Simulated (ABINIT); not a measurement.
# A GW chain in ABINIT: LiF (P6_3mc)

How does a plane-wave GW calculation on LiF (P6_3mc) run from the first input to the gap?

Calculated with ABINIT 10.8.3; LDA and many-body steps on it, plane waves.

Most raw output is cut from this account.

## 1. The structure

The structure is hexagonal, space group P6_3mc (No. 186). Conventional cell: a = 3.061 Å, b = 3.061 Å, c = 4.807 Å, α = 90.00°, β = 90.00°, γ = 120.00°. Li has 4 F at 1.85 to 1.86 Å nearest. Nearest to F lie 4 Li at 1.85 to 1.86 Å. Farther neighbours and most contacts between anions are not listed.

The cell and positions are those that the Materials Project relaxed with its own functionals (PBE, PBE+U or r2SCAN), kept fixed. This is not the form that LiF usually takes at ambient conditions.

## 2. Ground state

This step: ABINIT 10.8.3; DFT, LDA, plane waves, norm-conserving pseudopotentials.

The ground-state density comes first.

File run.abi:

```
acell 3*1.0 Angstrom
rprim 
  3.060939817494 -0.000000000024 0.000000000000
  -1.530469908727 2.650851641417 0.000000000000
  0.000000000000 0.000000000000 4.807324570000
ntypat 2
znucl 3 9
natom 4
typat 1 1 2 2
xred 
  0.333333333333 0.666666666667 0.381154260000
  0.666666666667 0.333333333333 0.881154260000
  0.333333333333 0.666666666667 0.993843740000
  0.666666666667 0.333333333333 0.493843740000
pp_dirpath "pseudos"
pseudos "Li.upf, F.upf"
ecut 36
ngkpt 6 6 4
nshiftk 1
shiftk 0 0 0
kptopt 1
chksymbreak 0
nband 16
occopt 1
tolvrs 1e-10
nstep 60
prtwf 0
optforces 0
optstress 0
indata_prefix "in"
outdata_prefix "out"
tmpdata_prefix "tmp"
```

Command:

```sh
> OMP_NUM_THREADS=1 mpirun -n 4 abinit run.abi > log
```

It took 7.6 s on 4 MPI ranks of Arm Neoverse V1, shared host; peak memory 0.28 GiB; 30 s of CPU time.

Numbers from this step:

- total energy: -1732.1301 eV
- gap: 7.629 eV
- k of the valence top: 0, 0, 0
- k of the conduction bottom: 0, 0, 0
- least direct gap: 7.629 eV

The gap is direct, at Γ.

## 3. Bands along the symmetry lines

The cheap functional maps the bands first; the places of the edges decide which points the dearer methods must see.

File run.abi:

```
acell 3*1.0 Angstrom
rprim 
  3.060939817494 -0.000000000024 0.000000000000
  -1.530469908727 2.650851641417 0.000000000000
  0.000000000000 0.000000000000 4.807324570000
ntypat 2
znucl 3 9
natom 4
typat 1 1 2 2
xred 
  0.333333333333 0.666666666667 0.381154260000
  0.666666666667 0.333333333333 0.881154260000
  0.333333333333 0.666666666667 0.993843740000
  0.666666666667 0.333333333333 0.493843740000
pp_dirpath "pseudos"
pseudos "Li.upf, F.upf"
ecut 36
iscf -2
irdden 1
kptopt 0
nkpt 75
kpt 
  0.00000000 0.00000000 0.00000000
  0.06250000 0.00000000 0.00000000
  0.12500000 0.00000000 0.00000000
  0.18750000 0.00000000 0.00000000
  0.25000000 0.00000000 0.00000000
  0.31250000 0.00000000 0.00000000
  0.37500000 0.00000000 0.00000000
  0.43750000 0.00000000 0.00000000
  0.50000000 0.00000000 0.00000000
  0.47916667 0.04166667 0.00000000
  0.45833333 0.08333333 0.00000000
  0.43750000 0.12500000 0.00000000
  0.41666666 0.16666666 0.00000000
  0.39583333 0.20833333 0.00000000
  0.37500000 0.25000000 0.00000000
  0.35416666 0.29166666 0.00000000
  0.33333333 0.33333333 0.00000000
  0.29166666 0.29166666 0.00000000
  0.25000000 0.25000000 0.00000000
  0.20833333 0.20833333 0.00000000
  0.16666666 0.16666666 0.00000000
  0.12500000 0.12500000 0.00000000
  0.08333333 0.08333333 0.00000000
  0.04166667 0.04166667 0.00000000
  0.00000000 0.00000000 0.00000000
  0.00000000 0.00000000 0.06250000
  0.00000000 0.00000000 0.12500000
  0.00000000 0.00000000 0.18750000
  0.00000000 0.00000000 0.25000000
  0.00000000 0.00000000 0.31250000
  0.00000000 0.00000000 0.37500000
  0.00000000 0.00000000 0.43750000
  0.00000000 0.00000000 0.50000000
  0.06250000 0.00000000 0.50000000
  0.12500000 0.00000000 0.50000000
  0.18750000 0.00000000 0.50000000
  0.25000000 0.00000000 0.50000000
  0.31250000 0.00000000 0.50000000
  0.37500000 0.00000000 0.50000000
  0.43750000 0.00000000 0.50000000
  0.50000000 0.00000000 0.50000000
  0.47916667 0.04166667 0.50000000
  0.45833333 0.08333333 0.50000000
  0.43750000 0.12500000 0.50000000
  0.41666666 0.16666666 0.50000000
  0.39583333 0.20833333 0.50000000
  0.37500000 0.25000000 0.50000000
  0.35416666 0.29166666 0.50000000
  0.33333333 0.33333333 0.50000000
  0.29166666 0.29166666 0.50000000
  0.25000000 0.25000000 0.50000000
  0.20833333 0.20833333 0.50000000
  0.16666666 0.16666666 0.50000000
  0.12500000 0.12500000 0.50000000
  0.08333333 0.08333333 0.50000000
  0.04166667 0.04166667 0.50000000
  0.00000000 0.00000000 0.50000000
  0.50000000 0.00000000 0.50000000
  0.50000000 0.00000000 0.43750000
  0.50000000 0.00000000 0.37500000
  0.50000000 0.00000000 0.31250000
  0.50000000 0.00000000 0.25000000
  0.50000000 0.00000000 0.18750000
  0.50000000 0.00000000 0.12500000
  0.50000000 0.00000000 0.06250000
  0.50000000 0.00000000 0.00000000
  0.33333333 0.33333333 0.50000000
  0.33333333 0.33333333 0.43750000
  0.33333333 0.33333333 0.37500000
  0.33333333 0.33333333 0.31250000
  0.33333333 0.33333333 0.25000000
  0.33333333 0.33333333 0.18750000
  0.33333333 0.33333333 0.12500000
  0.33333333 0.33333333 0.06250000
  0.33333333 0.33333333 0.00000000
istwfk *1
nband 17
nbdbuf 2
tolwfr 1e-08
nstep 40
prtwf 0
prtvol 0
indata_prefix "in"
outdata_prefix "out"
tmpdata_prefix "tmp"
```

Wall time 9.9 s (4 MPI ranks); peak memory 0.29 GiB; 39 s of CPU time.

This step gave:

| Item | Value |
| --- | --- |
| gap | 7.629 eV |
| k of the valence top | 0, 0, 0 |
| k of the conduction bottom | 0, 0, 0 |
| least direct gap | 7.629 eV |

The gap is 7.629 eV, as in the run before at this level.

Electronic bands along the path, in eV, zero at the top of the highest filled band:

```csv
point,band 7,band 8,band 9,band 10,band 11,band 12,band 13,band 14
Γ,-0.48,-0.15,-0.15,0.00,7.63,11.84,15.14,18.32
halfway,-0.79,-0.77,-0.27,-0.19,8.94,12.45,14.60,16.53
M,-1.07,-1.05,-0.57,-0.40,10.99,11.95,14.71,14.79
halfway,-1.26,-0.79,-0.73,-0.50,11.35,12.39,14.38,14.77
K,-1.23,-1.06,-0.63,-0.63,11.81,13.01,14.16,14.16
halfway,-0.92,-0.62,-0.43,-0.24,9.34,12.53,14.97,15.76
Γ,-0.48,-0.15,-0.15,0.00,7.63,11.84,15.14,18.32
halfway,-0.44,-0.37,-0.20,-0.20,8.10,10.87,16.01,18.35
A,-0.32,-0.32,-0.32,-0.32,9.31,9.31,17.41,17.41
halfway,-0.58,-0.58,-0.53,-0.53,10.03,10.03,16.03,16.03
L,-0.73,-0.73,-0.59,-0.59,10.93,10.93,14.71,14.71
halfway,-1.07,-1.07,-0.44,-0.44,11.42,11.42,14.18,14.18
H,-1.37,-1.37,-0.39,-0.39,12.26,12.26,13.26,13.26
halfway,-0.78,-0.78,-0.46,-0.46,10.28,10.28,15.70,15.70
A,-0.32,-0.32,-0.32,-0.32,9.31,9.31,17.41,17.41
jump to L,-0.73,-0.73,-0.59,-0.59,10.93,10.93,14.71,14.71
halfway,-0.96,-0.90,-0.50,-0.49,10.94,11.39,14.66,14.94
M,-1.07,-1.05,-0.57,-0.40,10.99,11.95,14.71,14.79
jump to H,-1.37,-1.37,-0.39,-0.39,12.26,12.26,13.26,13.26
halfway,-1.31,-1.24,-0.50,-0.50,11.93,12.72,13.66,13.66
K,-1.23,-1.06,-0.63,-0.63,11.81,13.01,14.16,14.16
```

## 4. Empty states on the mesh, 3×3×2 mesh, 30 bands

The sums over transitions need many empty states on a uniform mesh; this step solves for them.

File run.abi:

```
acell 3*1.0 Angstrom
rprim 
  3.060939817494 -0.000000000024 0.000000000000
  -1.530469908727 2.650851641417 0.000000000000
  0.000000000000 0.000000000000 4.807324570000
ntypat 2
znucl 3 9
natom 4
typat 1 1 2 2
xred 
  0.333333333333 0.666666666667 0.381154260000
  0.666666666667 0.333333333333 0.881154260000
  0.333333333333 0.666666666667 0.993843740000
  0.666666666667 0.333333333333 0.493843740000
pp_dirpath "pseudos"
pseudos "Li.upf, F.upf"
ecut 36
ngkpt 3 3 2
nshiftk 1
shiftk 0 0 0
kptopt 1
chksymbreak 0
iscf -2
irdden 1
istwfk *1
nband 30
nbdbuf 4
tolwfr 1e-09
nstep 60
prtvol 0
indata_prefix "in"
outdata_prefix "out"
tmpdata_prefix "tmp"
```

Run time: 3.5 s. Hardware: 4 MPI ranks; peak memory 0.24 GiB; 13 s of CPU time.

Numbers from this step:

| Quantity | Value |
| --- | --- |
| gap | 7.629 eV |
| k of the valence top | 0, 0, 0 |
| k of the conduction bottom | 0, 0, 0 |
| least direct gap | 7.629 eV |
| k points computed | 6 |
| lowest point of the top converged band, above the valence top | 31.22 eV |

On this mesh the gap is 7.629 eV.

## 5. Screening, 3×3×2 mesh, 26 bands, screening to 87.1 eV

The RPA dielectric matrix is built and inverted for each q.

This step: RPA screening on LDA, plane waves, norm-conserving pseudopotentials.

run.abi, as its differences from that of step 4:

```diff
@@ -22,10 +22,11 @@
 chksymbreak 0
-iscf -2
-irdden 1
 istwfk *1
-nband 30
-nbdbuf 4
-tolwfr 1e-09
-nstep 60
-prtvol 0
+occopt 1
+irdwfk 1
+optdriver 3
+nband 26
+ecuteps 3.2
+inclvkb 2
+awtr 1
+symchi 1
 indata_prefix "in"
```

Wall time 2.5 s (4 MPI ranks); peak memory 0.09 GiB.

This step gave:

| Property | Result |
| --- | --- |
| ε∞ with local fields, on this mesh, along the program's q direction | 1.829 |
| the same without local fields | 1.880 |
| plasma frequency | 26.59 eV |
| plane waves in the screening matrix | 73 |

Local fields lower ε∞ by 3 %. On a Γ-centred mesh this coarse the value itself is usually too large, while a short band sum pulls it down.

## 6. Self-energy, 3×3×2 mesh, 26 bands, screening to 87.1 eV

The self-energy is evaluated for the states that the input lists, and the levels follow from it, in one-shot runs by the linearised quasiparticle equation.

This step: G0W0 on LDA, plane waves, norm-conserving pseudopotentials.

run.abi, as its differences from that of step 5:

```diff
@@ -25,8 +25,15 @@
 irdwfk 1
-optdriver 3
+optdriver 4
 nband 26
+gwcalctyp 0
+ecutsigx 36
+symsigma 1
+nkptgw 1
+kptgw 
+  0.0000000000 0.0000000000 0.0000000000
+bdgw 
+  8 12
 ecuteps 3.2
-inclvkb 2
-awtr 1
-symchi 1
+irdscr 1
+ppmodel 1
 indata_prefix "in"
```

The job ended after 2.1 s (4 MPI ranks; peak memory 0.09 GiB).

This step gave:

- G0W0 gap on the points computed: 12.58 eV
- starting gap on the mesh: 7.629 eV
- k of the valence top: 0, 0, 0
- k of the conduction bottom: 0, 0, 0
- Z at the valence top: 0.828
- Z at the conduction bottom: 0.901
- least direct G0W0 gap on the computed points: 12.58 eV

The gap on the mesh goes from 7.63 eV to 12.58 eV, a correction of +4.95 eV.

Limits: finite bands, cutoff and mesh; coarse k mesh. v1 is the top filled band, c1 the lowest empty one. Levels before and after the correction, in eV, zero at the valence-band top of each column:

```csv
,conduction bottom,valence top
Kohn-Sham,7.63,0.00
G0W0,12.58,0.00
```

```csv
,level,energy (eV)
Kohn-Sham,Γ v3-v2,-0.153
Kohn-Sham,Γ v1,0.000
Kohn-Sham,Γ c1,7.629
Kohn-Sham,Γ c2,11.841
G0W0,Γ v3-v2,-0.128
G0W0,Γ v1,0.000
G0W0,Γ c1,12.579
G0W0,Γ c2,17.417
```

## 7. Where the time went

Times are wall times on 4 MPI ranks of Arm Neoverse V1, shared host, good to a factor of about two.

```csv
step,time,share,memory (GiB)
ground state,7.6 s,30 %,0.28
bands along the symmetry lines,9.9 s,39 %,0.29
empty states on the mesh,3.5 s,13 %,0.24
screening,2.5 s,10 %,0.09
self-energy,2.1 s,8 %,0.09
```

## 8. Summary of results

```yaml
lda_gap: 7.63 eV, direct
g0w0_gap_on_the_mesh: 12.58 eV
gw_settings: 3×3×2 mesh, 26 bands, screening to 87.1 eV, Godby-Needs plasmon pole
known_limits: not at the basis limit; coarse k mesh
```

**Reading.** G0W0 moves the gap on the mesh from 7.63 eV to 12.58 eV (+4.95 eV), with Z of 0.83 and 0.90 at the edges. Local fields lower the RPA ε∞ on this mesh from 1.88 to 1.83; a Γ-centred mesh this coarse tends to raise both, most where the direct gap is narrow, while a short band sum lowers them. Only 1 of the mesh's irreducible points was corrected, so a valley elsewhere could overtake. Bands and cutoff are finite, so the gap is not at the basis limit. The miss can reach some tenths of an eV and take either sign; the mesh is an error of its own. In the G0W0 run levels were corrected at 1 k point alone, so a gap called «on the mesh» is the least over those, and an edge elsewhere would be missed. The 3×3×2 mesh is coarse for this cell, which bears on the long-range parts of exchange and screening.

[Paths, hosts, dates, memory and timing lines, banners, echoed tables and standing remarks are left out of the program output.]

[Logs are printed without paths, hosts, clocks, repeated set-up lines and the standing remarks that a program may print on its own settings, such as how far it seeks lower states.]

[Runs of the session that timed out or met a known fault of the program may be left out.]

[Hosts, paths, dates, database ids (printed as entryN), source tags and the programs' standing remarks are cut or masked in the printed files.]

[G0W0 gaps are taken among the corrected bands and points alone; a level outside them can change the order at an edge.]

[Where the unnamed code stands beside ABINIT at settings called matched, ABINIT's density can come from a denser mesh and the files from another edition; pairs whose starting gaps differed by over 0.03 eV were left out, so agreement reads better than it is.]
